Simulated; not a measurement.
## Tc of YbAl3 (Pm-3m) from its phonons

Wanted: λ, ω_log and Tc of YbAl3 (Pm-3m). The cell shown first is a relaxed one, from steps not shown here.

Main program and level: unnamed code; DFT PBEsol, scalar-relativistic, plane waves, PAW.

## 1. The cell after earlier relaxation steps

Symmetry: Pm-3m, No. 221, cubic system. Conventional cell: a = 4.179 Å, b = 4.179 Å, c = 4.179 Å, α = 90.00°, β = 90.00°, γ = 90.00°. Nearest to Yb lie 12 Al at 2.96 Å. Nearest to Al lie 8 Al at 2.96 Å and 4 Yb at 2.96 Å. Farther neighbours are not listed.

## 2. Electron–phonon run: q 2×2×2, k 6×6×6, scattering 8×8×8

The run that gives the couplings also evaluates McMillan's and Allen and Dynes's formulas and, where asked, the Eliashberg equations, over a range of μ*.

Contents of input.yaml:

```yaml
crystal:
  lattice:
    - [4.1794522248, 0.0, 0.0]
    - [0.0, 4.1794522248, 0.0]
    - [0.0, 0.0, 4.1794522248]
  atoms:
    - { symbol: Yb, position: [0.0, 0.0, 0.0] }
    - { symbol: Al, position: [0.0, 0.5, 0.5] }
    - { symbol: Al, position: [0.5, 0.5, 0.0] }
    - { symbol: Al, position: [0.5, 0.0, 0.5] }
kpoints:
  mp_grid: { grid: [6, 6, 6] }
hamiltonian:
  xc: pbesol
scf:
  occupations: { method: methfessel_paxton, width: 0.2 }
output:
  eigenvalues: true
phonons:
  method: dfpt
  qmesh: [2, 2, 2]
  temperatures: { t_max: 1000, t_step: 50 }
  qpath:
    path:
      - [[0.0, 0.0, 0.0], [0.0, 0.5, 0.0], [0.5, 0.5, 0.0], [0.0, 0.0, 0.0], [0.5, 0.5, 0.5], [0.0, 0.5, 0.0]]
      - [[0.5, 0.5, 0.5], [0.5, 0.5, 0.0]]
    npoints: 10
  electrical_resistivity:
    mesh: [8, 8, 8]
    temperatures: [20.0, 50.0, 80.0, 100.0, 150.0, 200.0, 273.0, 300.0, 400.0, 500.0, 600.0, 800.0]
  superconductivity: { mesh: [8, 8, 8] }
```

Command:

```bash
$ dft run input.yaml --threads 8 --pin off --max-ram 16384MiB --backend cpu --events-out ev --progress --plain --runs-dir out
```

Numbers of over 12 decimals in the logs are rounded to 6 here.

The program printed:

```text
Engine: dft, aarch64-unknown-linux-gnu
Pseudopotentials: kind: paw
Pseudopotential: Yb, paw, valence charge 24, recommended cutoff 420 eV (normal), Yb.paw
Pseudopotential: Al, paw, valence charge 3, recommended cutoff 420 eV (normal), Al.paw
Functional definition: PBEsol
  exchange = pbesol_x
  correlation = pbesol_c
Crystal: 4 atoms, lattice volume = 73.006 Å³
Basis set: ecut = 420 eV, 1365 PW (Γ), exchange–correlation on 60×60×60 points (8 copies of the dense FFT grid, shifted against one another)
Bands: 21, of which v1, the nominal top of the filled ones, is band 17 counted from 1 (16 counted from 0)
Symmetry: 48 space group operations
k-points: 20 of 216
Non-local potential: Yb, projectors of the file, l = 0: 3, l = 1: 2, l = 2: 2, l = 3: 3
Non-local potential: Al, projectors of the file, l = 0: 2, l = 1: 2, l = 2: 1
PAW form: soft (Blöchl's): semilocal exchange-correlation on the pseudo side does not see the compensation charge
PAW frozen core: Yb, regenerated for the run's functional, and the local potential with it (the file was generated under x = pbe(κ = 0.804, μ = 0.219515), c = pbe(β = 0.066725))
PAW frozen core: Al, regenerated for the run's functional, and the local potential with it (the file was generated under x = pbe(κ = 0.804, μ = 0.219515), c = pbe(β = 0.066725))
PAW one-centre angular grid: Yb, 590 points (default); XC on 64 Gauss nodes
PAW one-centre angular grid: Al, 110 points (default); XC on 64 Gauss nodes
Initial density: superposition of atomic densities (chi_scale 0.1, normalization cell)
Initial wavefunctions: pseudopotential atomic-orbital guess
Functional: x = pbesol(κ = 0.804, μ = 0.123457), c = pbesol(β = 0.046)
SCF iter   1: F=—  HF=-15252.669308 eV  |F-HF|=—  |Δ(HF+E_count)|=         —  Δρ=1.74e-1  dr2=1.91e1  ethr=3.10e-3  ⟨swp⟩=5.8  Hψ=2129  notcnv=0
preconditioner: auto → Kerker (q_TF=auto, 2.390 Å⁻¹)  [metal: Δε(μ)=0.005 eV  Ē_g=8.172 eV  σ=0.200 eV  W_gap=0.02  n_scr=18 (ndim 8)  ℏωp=24.2 eV  f_vac=0.000  D(μ)=17.11/eV (n_scr^D=340)]
SCF iter   2: F=—  HF=-15251.860631 eV  |F-HF|=—  |Δ(HF+E_count)|=   8.09e-1  S|Δr|=    0.00e0  Δρ=7.11e-2  dr2=3.27e0  ethr=3.10e-3  ⟨swp⟩=2.5  Hψ=795  notcnv=0
SCF iter   3: F=—  HF=-15251.652739 eV  |F-HF|=—  |Δ(HF+E_count)|=   2.08e-1  S|Δr|=    0.00e0  Δρ=9.51e-3  dr2=7.66e-2  ethr=3.10e-3  ⟨swp⟩=1.8  Hψ=475  notcnv=0
SCF iter   4: F=—  HF=-15251.636947 eV  |F-HF|=—  |Δ(HF+E_count)|=   1.58e-2  S|Δr|=    0.00e0  Δρ=1.29e-3  dr2=1.24e-3  ethr=2.32e-4  ⟨swp⟩=2.0  Hψ=897  notcnv=0
SCF iter   5: F=—  HF=-15251.636541 eV  |F-HF|=—  |Δ(HF+E_count)|=   4.05e-4  S|Δr|=    0.00e0  Δρ=1.08e-3  dr2=8.38e-4  ethr=3.76e-6  ⟨swp⟩=2.0  Hψ=760  notcnv=0
SCF iter   6: F=—  HF=-15251.635928 eV  |F-HF|=—  |Δ(HF+E_count)|=   6.14e-4  S|Δr|=    0.00e0  Δρ=2.81e-4  dr2=4.79e-5  ethr=2.54e-6  ⟨swp⟩=2.0  Hψ=668  notcnv=0
SCF iter   7: F=—  HF=-15251.635992 eV  |F-HF|=—  |Δ(HF+E_count)|=   6.41e-5  S|Δr|=    0.00e0  Δρ=1.97e-4  dr2=3.11e-5  ethr=1.45e-7  ⟨swp⟩=2.4  Hψ=769  notcnv=0
SCF iter   8: F=—  HF=-15251.635987 eV  |F-HF|=—  |Δ(HF+E_count)|=   4.51e-6  S|Δr|=    0.00e0  Δρ=7.30e-5  dr2=4.03e-6  ethr=9.42e-8  ⟨swp⟩=2.0  Hψ=605  notcnv=0
SCF iter   9: F=—  HF=-15251.635987 eV  |F-HF|=—  |Δ(HF+E_count)|=   9.07e-8  S|Δr|=    0.00e0  Δρ=1.47e-5  dr2=2.28e-7  ethr=1.22e-8  ⟨swp⟩=1.6  Hψ=430  notcnv=0
SCF iter  10: F=—  HF=-15251.635987 eV  |F-HF|=—  |Δ(HF+E_count)|=   5.66e-8  S|Δr|=    0.00e0  Δρ=9.32e-7  dr2=4.84e-10  ethr=6.91e-10  ⟨swp⟩=2.2  Hψ=705  notcnv=0
[...]
SCF 1 converged in 12 iterations: F = -15251.635987 eV  dr2 = 1.44e-12
  greatest PAW one-centre occupation: 0.997 electrons in one spin orbital (limit 2), on the Yb atom at site 0 (counted from 0), in its partial waves of l = 0
phonons: the bands overlap, so this run is a metal and interpolates without the dipole-dipole term. If the crystal is really an insulator or semiconductor, its LO-TO splitting is missing
NSCF: frozen V_eff on 20 k-points
WARN: eigensolver did not converge in 5 slots of this pass, the one above among them; of largest residual over every band (k=5): 1 band(s) unlocked (lowest unlocked band 20, counted from 0; max residual 2.86e-2 eV among the unlocked bands, 2.86e-2 eV over every band); of lowest unlocked band (k=5): band 20
NSCF: frozen V_eff on 64 k-points
DFPT response loops at q = (0, 0, 0) (fractional): preconditioner auto → Kerker (q_TF=auto, 2.390 Å⁻¹) (partly filled bands, converged f_vac=0.000); β = 1.00, the filter's whole step (`scf.mixing.beta` (0.50) is not read by the response loops under this deck's `scf.mixing.preconditioner`; to damp them name `kerker` or `kerker_dos`, under which they read `scf.mixing.beta`, and type it under 1.00, their step now; both keys bind the ground state too); Broyden in place of MSR1
NSCF: frozen V_eff on 128 k-points
DFPT response loops at q = (0, 0, -0.5) (fractional): mixed as the last ones told, above
NSCF: frozen V_eff on 128 k-points
DFPT response loops at q = (0, -0.5, -0.5) (fractional): mixed as the last ones told, above
NSCF: frozen V_eff on 128 k-points
DFPT response loops at q = (-0.5, -0.5, -0.5) (fractional): mixed as the last ones told, above
[...]
SCF iter   3: F=—  HF=-15251.652739 eV  |F-HF|=—  |Δ(HF+E_count)|=   2.08e-1  S|Δr|=    0.00e0  Δρ=9.51e-3  dr2=7.66e-2  ethr=3.10e-3  ⟨swp⟩=1.8  Hψ=475  notcnv=0
SCF iter   4: F=—  HF=-15251.636947 eV  |F-HF|=—  |Δ(HF+E_count)|=   1.58e-2  S|Δr|=    0.00e0  Δρ=1.29e-3  dr2=1.24e-3  ethr=2.32e-4  ⟨swp⟩=2.0  Hψ=897  notcnv=0
SCF iter   5: F=—  HF=-15251.636541 eV  |F-HF|=—  |Δ(HF+E_count)|=   4.05e-4  S|Δr|=    0.00e0  Δρ=1.08e-3  dr2=8.38e-4  ethr=3.76e-6  ⟨swp⟩=2.0  Hψ=760  notcnv=0
SCF iter   6: F=—  HF=-15251.635928 eV  |F-HF|=—  |Δ(HF+E_count)|=   6.14e-4  S|Δr|=    0.00e0  Δρ=2.81e-4  dr2=4.79e-5  ethr=2.54e-6  ⟨swp⟩=2.0  Hψ=668  notcnv=0
SCF iter   7: F=—  HF=-15251.635992 eV  |F-HF|=—  |Δ(HF+E_count)|=   6.41e-5  S|Δr|=    0.00e0  Δρ=1.97e-4  dr2=3.11e-5  ethr=1.45e-7  ⟨swp⟩=2.4  Hψ=769  notcnv=0
SCF iter   8: F=—  HF=-15251.635987 eV  |F-HF|=—  |Δ(HF+E_count)|=   4.51e-6  S|Δr|=    0.00e0  Δρ=7.30e-5  dr2=4.03e-6  ethr=9.42e-8  ⟨swp⟩=2.0  Hψ=605  notcnv=0
SCF iter   9: F=—  HF=-15251.635987 eV  |F-HF|=—  |Δ(HF+E_count)|=   9.07e-8  S|Δr|=    0.00e0  Δρ=1.47e-5  dr2=2.28e-7  ethr=1.22e-8  ⟨swp⟩=1.6  Hψ=430  notcnv=0
SCF iter  10: F=—  HF=-15251.635987 eV  |F-HF|=—  |Δ(HF+E_count)|=   5.66e-8  S|Δr|=    0.00e0  Δρ=9.32e-7  dr2=4.84e-10  ethr=6.91e-10  ⟨swp⟩=2.2  Hψ=705  notcnv=0
[...]
600.00      2.0487e1              no      2.0487e1      2.0487e1      2.0487e1        2.2410e1          1.9808e1
    800.00      2.7333e1              no      2.7333e1      2.7333e1      2.7333e1        2.9840e1          2.6524e1
  mean free path at 20 K (of a tensor a third of its trace): 25563 nm by what each carries, 16158 by the Fermi surface alone
  Hall coefficient in a weak field at 20 K (a third of the trace): -8.113e-10 m³/C (how far it moves between the two finest meshes is not known); by each state's relaxation time: -7.273e-10 m³/C; by a constant relaxation time: -2.235e-10 m³/C
  mean free path at 50 K (of a tensor a third of its trace): 568 nm by what each carries, 391 by the Fermi surface alone
  Hall coefficient in a weak field at 50 K (a third of the trace): -2.467e-10 m³/C (how far it moves between the two finest meshes is not known); by each state's relaxation time: -2.332e-10 m³/C; by a constant relaxation time: -2.244e-10 m³/C
  mean free path at 80 K (of a tensor a third of its trace): 150 nm by what each carries, 118 by the Fermi surface alone
  Hall coefficient in a weak field at 80 K (a third of the trace): -2.182e-10 m³/C (how far it moves between the two finest meshes is not known); by each state's relaxation time: -2.341e-10 m³/C; by a constant relaxation time: -2.244e-10 m³/C
  mean free path at 100 K (of a tensor a third of its trace): 90.3 nm by what each carries, 73.8 by the Fermi surface alone
  Hall coefficient in a weak field at 100 K (a third of the trace): -2.237e-10 m³/C (how far it moves between the two finest meshes is not known); by each state's relaxation time: -2.418e-10 m³/C; by a constant relaxation time: -2.242e-10 m³/C
  mean free path at 150 K (of a tensor a third of its trace): 42.0 nm by what each carries, 36.6 by the Fermi surface alone
  Hall coefficient in a weak field at 150 K (a third of the trace): -2.234e-10 m³/C (how far it moves between the two finest meshes is not known); by each state's relaxation time: -2.427e-10 m³/C; by a constant relaxation time: -2.241e-10 m³/C
  mean free path at 200 K (of a tensor a third of its trace): 27.5 nm by what each carries, 24.6 by the Fermi surface alone
  Hall coefficient in a weak field at 200 K (a third of the trace): -2.258e-10 m³/C (how far it moves between the two finest meshes is not known); by each state's relaxation time: -2.448e-10 m³/C; by a constant relaxation time: -2.245e-10 m³/C
  mean free path at 273 K (of a tensor a third of its trace): 18.6 nm by what each carries, 16.9 by the Fermi surface alone
  Hall coefficient in a weak field at 273 K (a third of the trace): -2.244e-10 m³/C (how far it moves between the two finest meshes is not known); by each state's relaxation time: -2.428e-10 m³/C; by a constant relaxation time: -2.267e-10 m³/C
  mean free path at 300 K (of a tensor a third of its trace): 16.7 nm by what each carries, 15.3 by the Fermi surface alone
  Hall coefficient in a weak field at 300 K (a third of the trace): -2.251e-10 m³/C (how far it moves between the two finest meshes is not known); by each state's relaxation time: -2.434e-10 m³/C; by a constant relaxation time: -2.280e-10 m³/C
  mean free path at 400 K (of a tensor a third of its trace): 12.3 nm by what each carries, 11.2 by the Fermi surface alone
  Hall coefficient in a weak field at 400 K (a third of the trace): -2.291e-10 m³/C (how far it moves between the two finest meshes is not known); by each state's relaxation time: -2.467e-10 m³/C; by a constant relaxation time: -2.353e-10 m³/C
  mean free path at 500 K (of a tensor a third of its trace): 9.73 nm by what each carries, 8.89 by the Fermi surface alone
  Hall coefficient in a weak field at 500 K (a third of the trace): -2.351e-10 m³/C (how far it moves between the two finest meshes is not known); by each state's relaxation time: -2.519e-10 m³/C; by a constant relaxation time: -2.466e-10 m³/C
  mean free path at 600 K (of a tensor a third of its trace): 8.07 nm by what each carries, 7.37 by the Fermi surface alone
  Hall coefficient in a weak field at 600 K (a third of the trace): -2.472e-10 m³/C (how far it moves between the two finest meshes is not known); by each state's relaxation time: -2.624e-10 m³/C; by a constant relaxation time: -2.611e-10 m³/C
  mean free path at 800 K (of a tensor a third of its trace): 6.07 nm by what each carries, 5.52 by the Fermi surface alone
  Hall coefficient in a weak field at 800 K (a third of the trace): -2.738e-10 m³/C (how far it moves between the two finest meshes is not known); by each state's relaxation time: -2.861e-10 m³/C; by a constant relaxation time: -2.936e-10 m³/C
  the resistivity times a path that all electrons share, by the Fermi surface of the deck's mesh alone (a third of the trace): 1.510e-15 Ω·m²
  not converged in the mesh (λ; λ_tr; the resistivity at 20 K by 40.36 %; the resistivity at 50 K by 3.69 %; the resistivity at 80 K by 23.33 %; the resistivity at 100 K by 34.69 %; the resistivity at 150 K by 51.33 %; the resistivity at 200 K by 51.06 %; the resistivity at 273 K by 57.73 %; the resistivity at 300 K by 54.97 %; the resistivity at 400 K by 53.54 %; the resistivity at 500 K by 54.90 %; the resistivity  [...]
  vibrations of 8 cells: unjudged by the run; compare a larger repeat
  the changes of the potential over all sites missed a rigid shift's by 0.00 % (the site terms' by 0.00 %)
  at the force constants' own smearing the fine mesh and the k-points of their solves give squared frequencies that differ by 2.8 % of the larger at the most, at (-0.5, -0.5, -0.5)
--- Superconductivity: potentials and phonons of a 2×2×2 supercell ---
           mesh         λ    ħω_log (meV)  μ* declared at (meV)
          8×8×8    0.1292          20.365               24.164
          4×4×4    5.9445          28.228               28.549
  λ by the species' shares of the modes' patterns: Yb 0.0434, Al 0.0858
  with the Fermi level up to 35.6 meV (the hardest mode) off, states and modes as they are: density of states 0.8527 to 4.4121 /eV of one spin and cell, λ 0.1239 to 0.9611
  transition temperature on the deck's mesh (K), isotropic and anisotropic, restricted to the Fermi surface (FSR) and over the full bandwidth (FBW), and the last with the density of states resolved in a narrower window:
        μ*   McMillan   Allen–Dynes      iso. FSR      iso. FBW    aniso. FSR    aniso. FBW  narrow window
      0.08      0.000         0.000    none_found    none_found    none_found    none_found     none_found
      0.10      0.000         0.000    none_found    none_found    none_found    none_found     none_found
      0.12          -             -    none_found    none_found    none_found    none_found     none_found
      0.13          -             -    none_found    none_found    none_found    none_found     none_found
      0.14          -             -    none_found    none_found    none_found    none_found     none_found
      0.16          -             -    none_found    none_found    none_found    none_found     none_found
      0.20          -             -    none_found    none_found    none_found    none_found     none_found
  none_found: no transition down to 0.1 K
  isotope coefficients −∂ln Tc/∂ln M under μ* = 0.13, the force constants as they are, of the isotropic transitions restricted to the Fermi surface and over the full bandwidth: Yb - and -, Al - and -
  not converged in the mesh (λ, the transition temperature): between neighbouring meshes, the two finest first, λ moves by 4500.22 % and the anisotropic transition temperature over the full bandwidth at μ* = 0.13 by (not known); converged means that the two finest part by at most 2.00 % and 5.00 %
  vibrations of 8 cells: unjudged by the run; compare a larger repeat
  the changes of the potential over all sites missed a rigid shift's by 0.00 % (the site terms' by 0.00 %)
  at the force constants' own smearing the fine mesh and the k-points of their solves give squared frequencies that differ by 2.8 % of the larger at the most, at (-0.5, -0.5, -0.5)
[key lines of the parts left out:]
SCF converged after 12 iterations
Free energy (F): -15251.635987 eV
Fermi energy:    10.184720 eV
```

Run time: 1.8 min. Hardware: 8 threads of Arm Neoverse V2, shared host; peak memory 3.2 GiB; 12 min of CPU time.

This step gave:

```
volume per atom                                                                : 18.25 Å³
metallic on mesh                                                               : yes
gap on the k-mesh                                                              : 0 eV
zero point energy                                                              : 0.1481 eV/cell
share of imaginary modes in the plain interpolation between solved wavevectors : 0
highest frequency, solved or plainly interpolated                              : 288.4 cm⁻¹
Debye temperature (second moment)                                              : 390 K
resistivity at 300 K                                                           : 9.879 μΩ cm
coupling constant λ                                                            : 0.1292
density of states at the Fermi level                                           : 0.9243 states/eV a spin and cell
log mean phonon energy ħω_log                                                  : 20.36 meV
transport coupling constant λ_tr                                               : 0.1636, 0.1636, 0.1636 (xx, yy, zz)
Drude plasma energy                                                            : 4.43, 4.43, 4.43 eV (xx, yy, zz)
resistivity times mean free path                                               : 15.1, 15.1, 15.1 × 10⁻¹⁶ Ω m² (xx, yy, zz)
second-moment phonon energy ħω₂                                                : 24.16 meV
```

An empty cell: under 1 mK by a formula, or no transition down to the floor of the Eliashberg search. Transition temperatures:

```csv
μ*,McMillan Tc (K),Allen–Dynes Tc (K)
0.08,-,-
0.1,-,-
0.12,-,-
0.13,-,-
0.14,-,-
0.16,-,-
0.2,-,-
```

[end of part 1 of 2]

[Logs are printed without paths, hosts, clocks, repeated set-up lines and the standing remarks that a program may print on its own settings, such as how far it seeks lower states.]

[Hosts, paths, dates, database ids (printed as entryN), source tags and the programs' standing remarks are cut or masked in the printed files.]
